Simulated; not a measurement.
## Starting-point dependence of the GW gap of Si3NiP4 (I-42m)

How much of the starting functional survives in the G0W0 gap of Si3NiP4 (I-42m)?

Main program and level: unnamed code; G0W0 on several functionals, plane waves, PAW.

In doubt: one-shot GW on d or f shells is unsure, so the values of those runs are not to be relied on.

### 1. The starting structure

It takes space group I-42m (No. 121, tetragonal). Conventional cell: a = 5.160 Å, b = 5.160 Å, c = 10.350 Å, α = 90.00°, β = 90.00°, γ = 90.00°. Nearest to Si lie 4 P at 2.24 Å. Nearest to Si lie 4 P at 2.28 Å. Nearest to Ni lie 4 P at 2.16 Å. P has 1 Ni at 2.16 Å and 3 Si at 2.24 to 2.28 Å nearest. Farther neighbours are not listed.

As a file:

```cif
data_structure
_symmetry_space_group_name_H-M 'P 1'
_symmetry_Int_Tables_number 1
_cell_length_a 6.3319
_cell_length_b 6.3319
_cell_length_c 6.3319
_cell_angle_alpha 131.911
_cell_angle_beta 131.911
_cell_angle_gamma 70.370
_cell_volume 137.78
loop_
_atom_site_label
_atom_site_type_symbol
_atom_site_fract_x
_atom_site_fract_y
_atom_site_fract_z
_atom_site_occupancy
Si1 Si 0.50000 0.50000 0.00000 1
Si2 Si 0.25000 0.75000 0.50000 1
Si3 Si 0.75000 0.25000 0.50000 1
Ni4 Ni 0.00000 0.00000 0.00000 1
P5 P 0.63860 0.12420 0.00000 1
P6 P 0.87580 0.87580 0.51440 1
P7 P 0.12420 0.63860 0.00000 1
P8 P 0.36140 0.36140 0.48560 1
```

The cell and positions come from the Crystallography Open Database and are kept as given unless a step says otherwise. The default PAW set here is soft_2. Its files were made with PBE.

### 2. G0W0 on LDA

G0W0 replaces the xc potential by the self-energy, built once from these orbitals. Only a window of levels is corrected, while the sums run over the empty bands that the input names.

This step: G0W0 on LDA, plane waves, PAW.

The input, input.yaml:

```yaml
crystal:
  lattice:
    - [-2.5799, 2.5799, 5.175]
    - [2.5799, -2.5799, 5.175]
    - [2.5799, 2.5799, -5.175]
  atoms:
    - { symbol: Si, position: [0.5, 0.5, 0.0] }
    - { symbol: Si, position: [0.25, 0.75, 0.5] }
    - { symbol: Si, position: [0.75, 0.25, 0.5] }
    - { symbol: Ni, position: [0.0, 0.0, 0.0] }
    - { symbol: P, position: [0.6386, 0.1242, 0.0] }
    - { symbol: P, position: [0.8758, 0.8758, 0.5144] }
    - { symbol: P, position: [0.1242, 0.6386, 0.0] }
    - { symbol: P, position: [0.3614, 0.3614, 0.4856] }
kpoints:
  mp_grid: { grid: [4, 4, 4] }
hamiltonian:
  xc: lda
scf:
  occupations: { method: fixed }
gw:
  n_empty_bands: 1091
  ecut_chi: 230.0
  qp_bands: [v2, c2]
  qp_kpoints: band_edges
  screening: { model: contour_deformation }
```

The run is started by

```console
> dft run input.yaml --threads 3 --pin off --max-ram 92160MiB --backend cuda --events-out ev --progress --plain --runs-dir out --devices 1 --max-vram 13GiB
```

Numbers of over 12 decimals in the logs are rounded to 6 here.

What it wrote:

```text
GPUs: using 1 of 1 available (devices: 1).
Engine: dft, x86_64-unknown-linux-gnu
Pseudopotentials: kind: paw
Pseudopotential: Si, paw, valence charge 4, recommended cutoff 420 eV (normal), Si.paw
Pseudopotential: Ni, paw, valence charge 18, recommended cutoff 420 eV (normal), Ni.paw
Pseudopotential: P, paw, valence charge 5, recommended cutoff 420 eV (normal), P.paw
Functional definition: SPW92
  exchange = slater_x
  correlation = pw_c
device memory: the entry about to start is reckoned to put 2.6 GiB on a device that reports 56.0 GiB free (of which the cap on the GPU budget leaves the run 13.0 GiB)
GPU FFT provider: cuFFT
GPU libraries: cuBLAS 13.8.2, cuFFT 12.4.0, cuSOLVER 12.3.4
Crystal: 8 atoms, lattice volume = 137.777 Å³
Basis set: ecut = 420 eV, 2705 PW (Γ)
Bands: 33, of which v1, the nominal top of the filled ones, is band 25 counted from 1 (24 counted from 0)
Symmetry: 8 space group operations
Space group: I-42m (ITA 121), of the structure as read, at distance tolerance 5.2e-5 Å
k-points: 13 of 64 (time reversal used)
Non-local potential: Si, projectors of the file, l = 0: 2, l = 1: 2, l = 2: 2
Non-local potential: Ni, projectors of the file, l = 0: 3, l = 1: 2, l = 2: 3, l = 3: 1
Non-local potential: P, projectors of the file, l = 0: 2, l = 1: 2, l = 2: 2
PAW form: soft (Blöchl's): semilocal exchange-correlation on the pseudo side does not see the compensation charge
PAW frozen core: Si, regenerated for the run's functional, and the local potential with it (the file was generated under x = pbe(κ = 0.804, μ = 0.219515), c = pbe(β = 0.066725))
PAW frozen core: Ni, regenerated for the run's functional, and the local potential with it (the file was generated under x = pbe(κ = 0.804, μ = 0.219515), c = pbe(β = 0.066725))
PAW frozen core: P, regenerated for the run's functional, and the local potential with it (the file was generated under x = pbe(κ = 0.804, μ = 0.219515), c = pbe(β = 0.066725))
PAW one-centre angular grid: Si, 110 points (default); XC on 64 Gauss nodes
PAW one-centre angular grid: Ni, 590 points (default); XC on 64 Gauss nodes
PAW one-centre angular grid: P, 110 points (default); XC on 64 Gauss nodes
Initial density: superposition of atomic densities (neutral atoms: chi_scale 0, normalization atom), corrected by the library's trained network
Initial wavefunctions: pseudopotential atomic-orbital guess
GPU buffer pool allocated for 91125 grid points (all kernels)
GPU transforms: local potential and band sums: pruned to the plane-wave sphere, on 45×45×45
Functional: x = slater, c = lda
SCF iter   1: F=—  HF=-10505.559935 eV  |F-HF|=—  |Δ(HF+E_count)|=         —  Δρ=8.50e-3  dr2=5.73e-2  ethr=1.77e-3  ⟨swp⟩=6.0  Hψ=1945  notcnv=0  defer=67
preconditioner: auto → Resta (q_TF=auto, 2.304 Å⁻¹)  ε∞=7.5  [insulator: Δε(μ)=0.283 eV  Ē_g=8.037 eV  n_scr=30 (ndim 8)  ℏωp=20.5 eV  f_vac=0.000  ε∞_Penn≈7.5]
SCF iter   2: F=—  HF=-10505.572747 eV  |F-HF|=—  |Δ(HF+E_count)|=   1.28e-2  Δρ=1.52e-2  dr2=2.61e-1  ethr=1.15e-4  ⟨swp⟩=3.0  Hψ=905  notcnv=0  defer=77
SCF iter   3: F=—  HF=-10505.551336 eV  |F-HF|=—  |Δ(HF+E_count)|=   2.14e-2  Δρ=5.31e-3  dr2=2.49e-2  ethr=1.15e-4  ⟨swp⟩=2.4  Hψ=756  notcnv=0  defer=73
SCF iter   4: F=—  HF=-10505.548505 eV  |F-HF|=—  |Δ(HF+E_count)|=   2.83e-3  Δρ=4.56e-4  dr2=1.86e-4  ethr=4.98e-5  ⟨swp⟩=2.2  Hψ=618  notcnv=0  defer=76
SCF iter   5: F=—  HF=-10505.548454 eV  |F-HF|=—  |Δ(HF+E_count)|=   5.14e-5  Δρ=1.70e-4  dr2=2.63e-5  ethr=3.72e-7  ⟨swp⟩=2.8  Hψ=797  notcnv=0  defer=76
SCF iter   6: F=—  HF=-10505.548452 eV  |F-HF|=—  |Δ(HF+E_count)|=   1.85e-6  Δρ=2.85e-5  dr2=9.53e-7  ethr=5.26e-8  ⟨swp⟩=2.1  Hψ=495  notcnv=0  defer=76
SCF iter   7: F=—  HF=-10505.548452 eV  |F-HF|=—  |Δ(HF+E_count)|=   1.37e-7  Δρ=3.52e-5  dr2=1.48e-6  ethr=1.91e-9  ⟨swp⟩=2.8  Hψ=765  notcnv=0  defer=76
SCF iter   8: F=-10505.548452 eV  HF=-10505.548452 eV  |F-HF|=7.35e-9  |Δ(HF+E_count)|=   1.10e-7  Δρ=2.67e-6  dr2=7.10e-9  ethr=2.00e-10  ⟨swp⟩=11.7  Hψ=2537  notcnv=0
SCF 1 converged in 8 iterations: F = -10505.548452 eV  dr2 = 7.10e-9
  greatest PAW one-centre occupation: 1.002 electrons in one spin orbital (limit 2), on the Ni atom at site 3 (counted from 0), in its partial waves of l = 1
device memory: the entry about to start is reckoned to put 3.5 GiB on a device that reports 56.5 GiB free (of which the cap on the GPU budget leaves the run 13.0 GiB)
NSCF: frozen V_eff on 13 k-points
the band table was solved once the SCF had ended and its energy, with any forces and stress, was formed, with the checks that follow a solve (1940 applications of the Hamiltonian). They found nothing against the state; the energy, forces and stress were not computed again (output.eigenvalues in the input reference)
device memory: the entry about to start is reckoned to put 9.5 GiB on a device that reports 50.8 GiB free (of which the cap on the GPU budget leaves the run 13.0 GiB)
NSCF: frozen V_eff on 13 k-points
G₀W₀ screening: q 1/13
[... further progress lines ...]
device memory: the entry about to start is reckoned to put 0.7 GiB on a device that reports 32.5 GiB free (of which the cap on the GPU budget leaves the run 13.0 GiB)
NSCF: frozen V_eff on 1 k-points
device memory: the entry about to start is reckoned to put 0.7 GiB on a device that reports 32.6 GiB free (of which the cap on the GPU budget leaves the run 13.0 GiB)
NSCF: frozen V_eff on 1 k-points
SCF converged after 8 iterations
Free energy (F): -10505.548452 eV
Harris-Foulkes:  -10505.548452 eV  (|F-HF|=7.35e-9)
Internal energy: -10505.548452 eV  (E = F + TS)
E sigma→0 (E₀):  -10505.548452 eV
Fermi energy:    8.615041 eV
--- Per-component energies (eV) ---
  E_band       = -388.288310
  E_kinetic    = 698.608609
  E_local      = -6228.095044  (includes V_loc(G=0)·N_el)
  E_nonlocal   = 858.245199
  E_hartree    = 2676.080319
  E_xc         = -498.772755
  E_vxc        = -501.023981  (∫ρ·V_xc dr)
  E_paw        = -5182.016825  (= ΣΔE_a)
  E_vpaw       = -568.191516  (= ΣTr[D̂ρ^β])
  E_aug_tail   = 0.000434  (compensation charges beyond the density's cutoff)
  E_ewald      = -2830.754907
  E_core_change = 1.156519  (= ΣΔE_core)
  E_smearing   = -0.000000  (= −TS)
  E_closure    = -0.000000  (closes the sum)
  Σ components = -10505.548452   (vs F -10505.548452, Δ=0.00e0)
--- Band table (eV; the first three rows and the last of 13) ---
  k-point 0: bands = [... 21 lower, 6.9652, 8.1978, 8.6150, 8.6150, 9.1160, 9.3011, 10.7620, 10.7620, ... 4 higher]
  k-point 1: bands = [... 21 lower, 7.0118, 7.2460, 7.5608, 8.5054, 9.3967, 10.6293, 10.8382, 11.1324, ... 4 higher]
  k-point 2: bands = [... 21 lower, 7.0657, 7.8701, 8.2202, 8.3068, 9.3016, 9.9638, 10.1724, 11.1775, ... 4 higher]
  k-point 12: bands = [... 21 lower, 6.3747, 7.5892, 7.5892, 7.6803, 8.9090, 9.0048, 9.0048, 9.2245, ... 4 higher]
--- G₀W₀: contour deformation, 9 samples at zero and on the imaginary axis and 1 off it, 64 q-points, 1091 empty bands' worth ---
  eigenvalues of the whole cell's RPA ε∞ on this k-mesh (on a slab, of 1 + 4πα/V) = 18.8603, 18.8603, 20.5247; static W/v taken at q = 0 is 0.051669
  gw.qp_kpoints: band_edges: 10 of 13 stored k-points solved, in 1 pass; an edge of the gap read off the rows below is read off those points alone
    valence top: of the k-points left out ik 4 came nearest to being solved in a further pass, in band 25 (counted from 1, as in the quasiparticle table): it holds the edge there only if its correction is more favourable than any solved in that band by at least 0.394 eV; those differ by 0.297 eV
    conduction bottom: of the k-points left out ik 11 came nearest to being solved in a further pass, in band 26 (counted from 1, as in the quasiparticle table): it holds the edge there only if its correction is more favourable than any solved in that band by at least 0.881 eV; those differ by 0.156 eV
    ik  band        ε_KS         Σx   Σc(E_QP)       V_xc       Z   E_QP_lin       E_QP  E_QP is
     0    24      8.6150   -23.4964     2.2775   -21.2316  0.7158     8.6277     8.6278  root
     0    25      8.6150   -23.4964     2.2775   -21.2316  0.7158     8.6277     8.6278  root
     0    26      9.1160   -18.4789    -1.7056   -20.5044  0.7240     9.4371     9.4359  root
     0    27      9.3011   -12.5424    -3.3623   -16.2206  0.7465     9.6187     9.6170  root
     1    24      7.5608   -26.1219     3.4966   -22.8229  0.6707     7.7569     7.7584  root
     1    25      8.5054   -23.5047     2.3957   -21.1320  0.7123     8.5284     8.5284  root
     1    26      9.3967   -10.0368    -3.7910   -14.0759  0.7525     9.6460     9.6447  root
     1    27     10.6293    -9.5474    -4.5019   -14.2917  0.7385    10.8732    10.8717  root
     2    24      8.2202   -19.7003     1.6483   -18.0044  0.7235     8.1725     8.1726  root
     2    25      8.3068   -27.1513     3.3507   -23.9348  0.6917     8.4405     8.4410  root
     2    26      9.3016   -16.0176    -2.7157   -19.0891  0.7331     9.6594     9.6574  root
     2    27      9.9638    -7.6095    -4.5567   -12.3802  0.7536    10.1789    10.1778  root
     3    24      7.7066   -24.7776     3.1165   -21.7784  0.6853     7.8235     7.8240  root
     3    25      8.2749   -24.3190     2.5976   -21.7855  0.7057     8.3389     8.3391  root
     3    26      9.8841    -9.4192    -4.0178   -13.6365  0.7501    10.0844    10.0836  root
     3    27     10.1238   -10.6620    -3.8681   -14.7761  0.7446    10.3711    10.3697  root
     6    24      7.9953   -24.6226     2.8859   -21.8143  0.6975     8.0728     8.0731  root
     6    25      8.2657   -24.9771     2.8849   -22.1698  0.7004     8.3432     8.3434  root
     6    26      9.4361    -9.8327    -3.9475   -14.0221  0.7535     9.6792     9.6780  root
     6    27      9.6779   -12.2341    -3.4073   -15.9306  0.7431     9.9686     9.9670  root
     7    24      8.1956   -24.8956     2.8793   -22.1083  0.6983     8.2873     8.2875  root
     7    25      8.1956   -24.8956     2.8793   -22.1083  0.6983     8.2873     8.2875  root
     7    26      9.8839   -10.1399    -4.1270   -14.5192  0.7466    10.1376    10.1362  root
     7    27      9.8839   -10.1399    -4.1270   -14.5192  0.7466    10.1376    10.1362  root
[...]
10    24      7.7624   -28.9014     4.0294   -25.0953  0.6675     7.9838     7.9857  root
    10    25      7.9077   -26.4384     3.4017   -23.1805  0.6844     8.0508     8.0515  root
    10    26      9.3710    -9.8790    -3.7038   -13.7959  0.7556     9.5849     9.5841  root
    10    27     10.4671    -8.6223    -4.4350   -13.2758  0.7483    10.6867    10.6856  root
    12    24      7.5892   -20.9874     2.5209   -18.4649  0.6989     7.5876     7.5876  root
    12    25      7.6803   -30.6169     4.3368   -26.5896  0.6561     7.9860     7.9898  root
    12    26      8.9090    -9.1674    -3.7827   -13.1641  0.7570     9.1238     9.1230  root
    12    27      9.0048   -15.5602    -2.4369   -18.3442  0.7328     9.3535     9.3519  root
```

It took 3.1 min on 1 × NVIDIA H100 80GB HBM3 (shared by 6 runs) with 3 threads of AMD EPYC 7R13 (Zen 3), shared host; peak memory 4.6 GiB; 5.4 min of CPU time.

This step gave:

```yaml
bands_summed: 1116
rpa_eps_infinity_on_this_mesh_eigenvalues: 18.86, 18.86, 20.52
plane_waves_in_the_screening_matrix: 1065
q_points_in_the_mesh: 64
g0w0_gap_on_the_mesh: 0.4952 eV
k_of_the_valence_top: 0, 0, 0
k_of_the_conduction_bottom: -0.5, -0.5, -0.5
starting_gap_on_the_mesh: 0.2940 eV
z_at_the_valence_top: 0.7158
z_at_the_conduction_bottom: 0.7570
least_direct_g0w0_gap_on_the_computed_points: 0.8082 eV
```

The gap on the mesh goes from 0.29 eV to 0.50 eV, a correction of +0.20 eV. Between the two edge states, bare exchange in place of the xc potential would open the gap by 6.26 eV, and correlation takes back 6.06 eV.

[end of part 1 of 2]

[Paths, hosts, dates, memory and timing lines, banners, echoed tables and standing remarks are left out of the program output.]

[Logs are printed without paths, hosts, clocks, repeated set-up lines and the standing remarks that a program may print on its own settings, such as how far it seeks lower states.]

[Runs of the session that timed out or met a known fault of the program may be left out.]

[Cells called generated may have been cut or substituted from an entry of the Crystallography Open Database or the Materials Project.]

[Hosts, paths, dates, database ids (printed as entryN), source tags and the programs' standing remarks are cut or masked in the printed files.]
